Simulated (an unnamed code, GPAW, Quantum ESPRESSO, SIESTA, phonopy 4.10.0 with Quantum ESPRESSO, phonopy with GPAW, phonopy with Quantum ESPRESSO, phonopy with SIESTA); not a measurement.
# BP (F-43m): phonons from several programs

How far do programs and bases agree on the phonons of BP (F-43m)?

Main program and level: Quantum ESPRESSO 7.5; DFT PBE, plane waves, GBRV ultrasoft pseudopotentials (first level).

**1. Set-up**

The structure is cubic, space group F-43m (No. 216). Conventional cell: a = 4.538 Å, b = 4.538 Å, c = 4.538 Å, α = 90.00°, β = 90.00°, γ = 90.00°. Nearest to B lie 4 P at 1.97 Å. Nearest to P lie 4 B at 1.97 Å. Farther neighbours are not listed.

**2. A probe with smearing**

A cheap run with smearing and empty bands tells whether the crystal has a gap, which sets the smearing width and the k meshes later on.

This step: DFT PBE, scalar-relativistic, plane waves, PAW; PAW set soft_1 (unnamed code).

input.yaml reads:

```yaml
crystal:
  lattice:
    - [0.0, 2.269, 2.269]
    - [2.269, 0.0, 2.269]
    - [2.269, 2.269, 0.0]
  atoms:
    - { symbol: B, position: [0.0, 0.0, 0.0] }
    - { symbol: P, position: [0.25, 0.25, 0.25] }
kpoints:
  mp_grid: { grid: [6, 6, 6] }
hamiltonian:
  xc: pbe
  pseudopotentials: { kind: paw, paw: { folder: soft_1 } }
scf:
  occupations: { method: gaussian, width: 0.1 }
output:
  forces: true
  stress: true
  eigenvalues: true
```

The run is started by

```sh
dft run input.yaml --threads 4 --pin off --max-ram 9216MiB --backend cpu --events-out ev --progress --plain --runs-dir out
```

Numbers of over 12 decimals in the logs are rounded to 6 here.

Log:

```text
Engine: dft, aarch64-unknown-linux-gnu
Pseudopotentials: kind: paw
Pseudopotential: B, paw, valence charge 3, recommended cutoff 420 eV (normal), soft_1/B.paw
Pseudopotential: P, paw, valence charge 5, recommended cutoff 420 eV (normal), soft_1/P.paw
Functional definition: PBE
  parameter kappa = 0.804
  parameter beta = 0.066725
  exchange = pbe_x(kappa = kappa, mu = beta*pi^2/3)
  correlation = pbe_c(beta = beta)
Crystal: 2 atoms, lattice volume = 23.363 Å³
Basis set: ecut = 420 eV, 459 PW (Γ), exchange–correlation on 48×48×48 points (8 copies of the dense FFT grid, shifted against one another)
Bands: 8, of which v1, the nominal top of the filled ones, is band 4 counted from 1 (3 counted from 0)
Symmetry: 24 space group operations
Space group: F-43m (ITA 216), of the structure as read, at distance tolerance 2.9e-5 Å
k-points: 16 of 216 (time reversal used)
[...]
E_aug_tail   = 0.000006  (compensation charges beyond the density's cutoff)
  E_ewald      = -285.491518
  E_smearing   = -0.000000  (= −TS)
  E_closure    = -0.000000  (closes the sum)
  Σ components = -912.430438   (vs F -912.430438, Δ=0.00e0)
--- Forces (eV/Å), atoms counted from 1 ---
  atom   1  B      0.00000000    -0.00000000    -0.00000000
  atom   2  P     -0.00000000    -0.00000000     0.00000000
  max |Σ_I F_I| component: 3.33e-16 eV/Å
--- Stress (GPa, compression-positive) ---
        1.245221       0.000000      -0.000000
       -0.000000       1.245221       0.000000
        0.000000       0.000000       1.245221
  P = ⅓ Tr σ = 1.2452 GPa (12.452 kbar)
--- Band table (eV; the first three rows and the last of 16) ---
  k-point 0: bands = ["-6.2085", "9.2498", "9.2498", "9.2498", "12.6514", "12.6514", "12.6514", "16.6197"]
  k-point 1: bands = ["-5.7108", "6.4151", "8.5855", "8.5855", "13.2665", "13.5536", "13.5536", "17.9068"]
  k-point 2: bands = ["-4.2939", "2.5201", "7.7821", "7.7821", "13.1418", "14.1021", "14.1021", "19.3504"]
  k-point 15: bands = ["-1.1550", "1.0269", "3.9507", "4.0749", "13.0749", "13.6940", "18.3482", "19.0128"]
[key lines of the parts left out:]
SCF converged after 7 iterations
Free energy (F): -912.430438 eV
Fermi energy:    9.916387 eV
```

Run time: 0.3 s. Hardware: 4 threads of Arm Neoverse V1, shared host; peak memory 0.24 GiB.

Numbers from this step:

```yaml
pressure: 1.245 GPa
gap_on_the_k_mesh: 1.333 eV
volume_per_atom: 11.68 Å³
```

A gap of 1.3 eV opens on this mesh, so the crystal is taken as an insulator; the start stands at 1.2 GPa.

**3. Relaxing the cell, Quantum ESPRESSO PBE**

A level has its own equilibrium cell, which is sought here; levels that aren't relaxed below take the first one's cell. Plane waves with GBRV ultrasoft potentials: the basis doesn't move with the atoms and converges with the cutoff.

This step: DFT PBE, plane waves, GBRV ultrasoft pseudopotentials (Quantum ESPRESSO 7.5).

relax.py reads:

```python
import os
import numpy as np
from ase.io import read, write
from ase.calculators.espresso import Espresso, EspressoProfile
from ase.constraints import FixSymmetry
from ase.optimize import BFGS
from ase.filters import FrechetCellFilter

def calculator(label):
    return Espresso(profile=EspressoProfile(command='mpirun -n 4 pw.x -nk 4', pseudo_dir=os.path.abspath('pseudo')), directory=label,
                    pseudopotentials={'B': 'B.upf', 'P': 'P.upf'}, kpts=(8, 8, 8),
                    input_data=dict(ecutwfc=54.0, ecutrho=324.0, occupations='smearing', smearing='gaussian', degauss=0.002, conv_thr=1e-10,
                                    mixing_beta=0.7, electron_maxstep=200, tprnfor=True, tstress=True))

atoms = read('POSCAR')
atoms.set_constraint(FixSymmetry(atoms, symprec=1e-3))
atoms.calc = calculator('relax')
opt = BFGS(FrechetCellFilter(atoms), trajectory='relax.traj')
if not opt.run(fmax=0.002, steps=80):
    raise RuntimeError('relaxation not converged')
print('cell', atoms.cell.cellpar().round(4), 'volume per atom', round(atoms.get_volume() / len(atoms), 4))
```

POSCAR reads:

```
B  P 
 1.0000000000000000
     0.0000000000000000    2.2690000000000001    2.2690000000000001
     2.2690000000000001    0.0000000000000000    2.2690000000000001
     2.2690000000000001    2.2690000000000001    0.0000000000000000
 B   P  
   1   1
Direct
  0.0000000000000000  0.0000000000000000 -0.0000000000000000
  0.2500000000000000  0.2500000000000000  0.2500000000000000
```

The run is started by

```sh
python relax.py
```

Log:

```text
[clock times left out]
Step          Energy          fmax
BFGS:    0     -298.964303        0.065169
BFGS:    1     -298.964477        0.048451
BFGS:    2     -298.964713        0.000248
cell [ 3.2147  3.2147  3.2147 60.     60.     60.    ] volume per atom 11.7454
```

Step by step:

```csv
step,energy less that of the first step (eV),volume (Å³)
1,0.0000,23.36
2,-0.0002,23.40
3,-0.0004,23.49
```

```csv
"conventional cell, symmetrised",before,after,change
a (Å),4.538,4.546,+0.2 %
b (Å),4.538,4.546,+0.2 %
c (Å),4.538,4.546,+0.2 %
volume (Å³/atom),11.68,11.75,+0.5 %
```

The relaxed structure:

```xyz
2
Lattice="0.0000 2.2731 2.2731 2.2731 0.0000 2.2731 2.2731 2.2731 0.0000" Properties=species:S:1:pos:R:3 pbc="T T T"
B     0.0000    0.0000    0.0000
P     1.1366    1.1366    1.1366
```

Numbers from this step:

- volume per atom: 11.75 Å³

The cutoff is raised for this step, since the stress converges more slowly than the forces and a low one would shrink the cell.

**4. Forces on displaced supercells, Quantum ESPRESSO PBE (own cell)**

Moving one atom of a 2×2×2 supercell by 0.02 Å and reading all forces gives a row of force constants; symmetry keeps the number of cells small.

forces.py reads:

```python
import os
import numpy as np
from ase.io import read, write
from ase.calculators.espresso import Espresso, EspressoProfile
from glob import glob

def calculator(label):
    return Espresso(profile=EspressoProfile(command='mpirun -n 4 pw.x -nk 4', pseudo_dir=os.path.abspath('pseudo')), directory=label,
                    pseudopotentials={'B': 'B.upf', 'P': 'P.upf'}, kpts=(4, 4, 4),
                    input_data=dict(ecutwfc=40.0, ecutrho=240.0, occupations='smearing', smearing='gaussian', degauss=0.002, conv_thr=1e-10,
                                    mixing_beta=0.7, electron_maxstep=200, tprnfor=True, tstress=False))

forces = []
for name in sorted(glob('POSCAR-*')):
    atoms = read(name, format='vasp')
    atoms.calc = calculator(name.replace('POSCAR', 'disp'))
    forces.append(atoms.get_forces())
    print(name, 'energy', round(atoms.get_potential_energy(), 6), 'eV  largest force', round(float(abs(forces[-1]).max()), 5), 'eV/A', flush=True)
np.save('forces.npy', np.array(forces))
```

POSCAR reads:

```
B  P 
 1.0000000000000000
     0.0000000000000000    2.2731208999999986    2.2731208999999990
     2.2731208999999990    0.0000000000000000    2.2731208999999986
     2.2731208999999990    2.2731208999999981    0.0000000000000000
 B   P  
   1   1
Direct
  0.0000000000000000  0.0000000000000000  0.0000000000000000
  0.2500000000000000  0.2500000000000000  0.2500000000000001
```

displace.py reads:

```python
import phonopy
from phonopy.interface.calculator import read_crystal_structure, write_supercells_with_displacements

cell, info = read_crystal_structure('POSCAR', interface_mode='vasp')
ph = phonopy.Phonopy(cell, supercell_matrix=[2, 2, 2], primitive_matrix='P')
ph.generate_displacements(distance=0.02)
write_supercells_with_displacements('vasp', ph.supercell, ph.supercells_with_displacements)
ph.save('phonopy_disp.yaml')
print(len(ph.supercells_with_displacements), 'displaced supercells of', len(ph.supercell), 'atoms')
```

The run is started by

```sh
python displace.py
python forces.py
```

Log:

```text
POSCAR-001 energy -2391.696508 eV  largest force 0.27397 eV/A
POSCAR-002 energy -2391.695889 eV  largest force 0.31785 eV/A
```

The largest force components lie between 0.27 and 0.32 eV/Å. The forces are taken at 40 Ry, well under the cutoff of the relaxation, so they carry a larger basis error.

**5. Force constants by phonopy, Quantum ESPRESSO PBE (own cell)**

Forces over shifts give the constants, symmetry fills in the rest, and the drift of the forces is removed so that the acoustic modes vanish at Γ. Only wavevectors that fit the supercell are exact.

phonons.py reads:

```python
import numpy as np
import phonopy

ph = phonopy.load('phonopy_disp.yaml', produce_fc=False, is_nac=False)
f = np.load('forces.npy')
ph.forces = f - f.mean(axis=1, keepdims=True)
ph.produce_force_constants()
ph.symmetrize_force_constants()
ph.run_mesh([2, 2, 2], is_gamma_center=True)
for q, w, x in zip(ph.mesh.qpoints, ph.mesh.weights, ph.mesh.frequencies):
    print('q', np.round(q, 4), 'weight', w, 'THz', np.round(x, 3))
ph.run_mesh([15, 15, 15], is_gamma_center=True)
ph.run_thermal_properties(temperatures=[100, 300], cutoff_frequency=0.05)
for t, F, S, C in zip(*ph.thermal_properties.thermal_properties):
    print(f'T {t:.0f} K  F {F:.3f} kJ/mol  S {S:.3f} J/K/mol  Cv {C:.3f} J/K/mol')
```

The run is started by

```sh
python phonons.py
```

Log:

```text
q [0. 0. 0.] weight 1 THz [-0.    -0.     0.    24.002 24.002 24.002]
q [-0.5  0.   0. ] weight 4 THz [ 6.756  6.756 15.16  22.567 22.739 22.739]
q [-0.5 -0.5  0. ] weight 3 THz [ 9.408  9.408 15.753 21.038 21.038 23.445]
T 100 K  F 19.256 kJ/mol  S 2.729 J/K/mol  Cv 6.772 J/K/mol
T 300 K  F 16.943 kJ/mol  S 21.282 J/K/mol  Cv 29.531 J/K/mol
```

Worked out from the results:

* share of modes beyond 3i cm⁻¹ on the dense interpolated mesh: 0
* lowest frequency on the path: 0 cm⁻¹
* highest optical zone-centre mode (no LO-TO term): 800.6 cm⁻¹
* lowest optical zone-centre mode: 800.6 cm⁻¹
* lowest mode on the q mesh (acoustic ones at the zone centre apart): 225.3 cm⁻¹

No LO-TO term; unit eigenvectors of the mass-weighted matrix. The modes at Γ (shares of kinetic energy by element, %):

```csv
mode,frequency (cm⁻¹),symmetry,B %,P %
1,0.0,T2,26,74
2,0.0,T2,26,74
3,0.0,T2,26,74
4,800.6,T2,74,26
5,800.6,T2,74,26
6,800.6,T2,74,26
```

Displacements in mode 4 (800.6 cm⁻¹), the largest set to 1:
```
B1   0.00  0.32  1.00
P2   0.00 -0.11 -0.35
```

Frequencies (cm⁻¹) at each irreducible wavevector; negative means imaginary. Frequencies by wavevector:

```csv
q (fractions),star,mode 1,mode 2,mode 3,mode 4,mode 5,mode 6
0 0 0,1,0,0,0,800.6,800.6,800.6
-0.5 0 0,4,225.3,225.3,505.7,752.8,758.5,758.5
-0.5 -0.5 0,3,313.8,313.8,525.5,701.8,701.8,782
```

Phonopy, no LO-TO term. The phonon branches at the labelled points (cm⁻¹):

```csv
point,branch 1,branch 2,branch 3,branch 4,branch 5,branch 6
Γ,0,0,0,801,801,801
halfway,203,203,351,761,761,804
X,314,314,526,702,702,782
halfway,308,343,514,703,706,777
U,291,396,486,706,719,768
jump to K,291,396,486,706,719,768
halfway,176,247,362,768,774,781
Γ,0,0,0,801,801,801
halfway,153,153,330,781,781,789
L,225,225,506,753,758,758
halfway,265,338,488,724,744,761
W,344,384,474,708,721,757
halfway,329,344,505,705,709,772
X,314,314,526,702,702,782
```

The phonon branches as a text plot (rows in cm⁻¹):

```
    788 |****************      ****************               ***
    754 |      **        ********             ****************
    721 |        ****  *******                       **********
    687 |            ****                                      **
    654 |
    620 |
    587 |
    553 |
    520 |           *****                        ***          ***
    486 |         **     ***                    *   **********
    453 |        *          **                 *
    419 |                 **  *               *
    385 |       *        *  ** *             *         ******
    352 |      *        *       *                     *   *****
    318 |           *****     *  *          *        *  **   ****
    285 |     *   **     ***   *           *           *
    251 |    *   *          **  * *                ****
    218 |      **             *  * *      *    *****
    184 |   * *                **        *   **
    151 |    *                   ** *       *
    117 |  **                     **    * **
     84 |  *                       ****  *
     50 | *                         *** *
     17 |*                           ***
         Γ           X  U|K            Γ         L        W     X
```

The phonon density of states has structure finer than the step of the table below, so its rows give means over 50 cm⁻¹, whole bins alone (the curve runs from -10 to 839 cm⁻¹). Peaks (cm⁻¹: height): B 763.9: 0.0424; P 304.9: 0.00984, 475.7: 0.0155, 763.9: 0.0088.

Phonopy on the run's constants, 21x21x21 mesh, Gaussian sigma 6.1 cm-1. Table of phonon density of states by wavenumber; means over each step; values in 1/cm⁻¹/cell:

```csv
wavenumber (cm⁻¹),B,P
50,8.0e-5,2.3e-4
100,3.0e-4,8.9e-4
150,6.8e-4,0.00209
200,0.00152,0.00492
250,0.00250,0.00889
300,0.00219,0.00897
350,0.00127,0.00601
400,7.8e-4,0.00429
450,4.8e-4,0.00647
500,1.8e-4,0.00719
550,4.0e-7,5.3e-5
600,0,0
650,0,0
700,0.00946,0.00150
750,0.0297,0.00603
800,0.0109,0.00246
```

The lowest mode on the 2×2×2 mesh, acoustic ones at Γ apart, lies at 225 cm⁻¹.

**6. Relaxing the cell, GPAW PBE**

A level has its own equilibrium cell, which is sought here; levels that aren't relaxed below take the first one's cell. Plane waves don't move with the atoms and converge with the cutoff; the PAW setups add fixed atomic parts.

This step: DFT PBE, scalar-relativistic, plane waves, GPAW PAW setups (GPAW 26.7.0).

relax.py reads:

```python
import os
import numpy as np
from ase.io import read, write
from gpaw import GPAW, PW, FermiDirac
from ase.constraints import FixSymmetry
from ase.optimize import BFGS
from ase.filters import FrechetCellFilter

def calculator(label):
    return GPAW(mode=PW(850), xc='PBE', kpts={'size': (8, 8, 8), 'gamma': True}, occupations=FermiDirac(0.01),
                convergence={'forces': 1e-4, 'density': 1e-7}, maxiter=200, txt=label + '.txt')

atoms = read('POSCAR')
atoms.set_constraint(FixSymmetry(atoms, symprec=1e-3))
atoms.calc = calculator('relax')
opt = BFGS(FrechetCellFilter(atoms), trajectory='relax.traj')
if not opt.run(fmax=0.002, steps=80):
    raise RuntimeError('relaxation not converged')
print('cell', atoms.cell.cellpar().round(4), 'volume per atom', round(atoms.get_volume() / len(atoms), 4))
```

POSCAR is that of step 4.

The run is started by

```sh
mpirun -n 4 gpaw python relax.py
```

Log:

```text
[clock times left out]
Step          Energy          fmax
BFGS:    0      -12.895201        0.036901
BFGS:    1      -12.895265        0.027407
BFGS:    2      -12.895341        0.000059
cell [ 3.218  3.218  3.218 60.    60.    60.   ] volume per atom 11.7815
cell [ 3.218  3.218  3.218 60.    60.    60.   ] volume per atom 11.7815
cell [ 3.218  3.218  3.218 60.    60.    60.   ] volume per atom 11.7815
cell [ 3.218  3.218  3.218 60.    60.    60.   ] volume per atom 11.7815
```

The steps of the relaxation:

```csv
step,energy less that of the first step (eV),volume (Å³)
1,0.0000,23.49
2,-0.0001,23.51
3,-0.0001,23.56
```

```csv
"conventional cell, symmetrised",before,after,change
a (Å),4.546,4.551,+0.1 %
b (Å),4.546,4.551,+0.1 %
c (Å),4.546,4.551,+0.1 %
volume (Å³/atom),11.75,11.78,+0.3 %
```

The relaxed structure:

```cif
data_structure
_symmetry_space_group_name_H-M 'P 1'
_symmetry_Int_Tables_number 1
_cell_length_a 3.2180
_cell_length_b 3.2180
_cell_length_c 3.2180
_cell_angle_alpha 60.000
_cell_angle_beta 60.000
_cell_angle_gamma 60.000
_cell_volume 23.56
loop_
_atom_site_label
_atom_site_type_symbol
_atom_site_fract_x
_atom_site_fract_y
_atom_site_fract_z
_atom_site_occupancy
B1 B 0.00000 0.00000 0.00000 1
P2 P 0.25000 0.25000 0.25000 1
```

Numbers from this step:

```yaml
volume_per_atom: 11.78 Å³
```

Its volume is 0.3 % above that of the first level. The cutoff is raised for this step, since the stress converges more slowly than the forces and a low one would shrink the cell.

**7. Forces on displaced supercells, GPAW PBE (own cell)**

forces.py reads:

```python
import os
import numpy as np
from ase.io import read, write
from gpaw import GPAW, PW, FermiDirac
from glob import glob
from ase.parallel import parprint, world

def calculator(label):
    return GPAW(mode=PW(650), xc='PBE', kpts={'size': (4, 4, 4), 'gamma': True}, occupations=FermiDirac(0.01),
                convergence={'forces': 1e-4, 'density': 1e-7}, maxiter=200, txt=label + '.txt')

forces = []
for name in sorted(glob('POSCAR-*')):
    atoms = read(name, format='vasp')
    atoms.calc = calculator(name.replace('POSCAR', 'disp'))
    forces.append(atoms.get_forces())
    parprint(name, 'energy', round(atoms.get_potential_energy(), 6), 'eV  largest force', round(float(abs(forces[-1]).max()), 5), 'eV/A', flush=True)
if world.rank == 0:
    np.save('forces.npy', np.array(forces))
```

POSCAR reads:

```
B  P 
 1.0000000000000000
     0.0000000000000000    2.2754509000000018    2.2754509000000005
     2.2754509000000001    0.0000000000000000    2.2754509000000001
     2.2754509000000001    2.2754509000000014    0.0000000000000000
 B   P  
   1   1
Direct
  0.0000000000000000  0.0000000000000000 -0.0000000000000000
  0.2500000000000001  0.2500000000000000  0.2500000000000000
```

displace.py is that of step 4.

The run is started by

```sh
python displace.py
mpirun -n 4 gpaw python forces.py
```

Log:

```text
POSCAR-001 energy -103.091477 eV  largest force 0.27343 eV/A
POSCAR-002 energy -103.090844 eV  largest force 0.3182 eV/A
```

Numbers from this step:

```
net force left over, by displaced cell : 0, 0 eV/Å
```

The largest force components lie between 0.27 and 0.32 eV/Å. The forces are taken at 650 eV, well under the cutoff of the relaxation, so they carry a larger basis error.

(Continued in part 2 of 3.)

[Host names and launcher messages were left out of these logs when they were recorded.]

[Logs are printed without paths, hosts, clocks, repeated set-up lines and the standing remarks that a program may print on its own settings, such as how far it seeks lower states.]

[Hosts, paths, dates, database ids (printed as entryN), source tags and the programs' standing remarks are cut or masked in the printed files.]
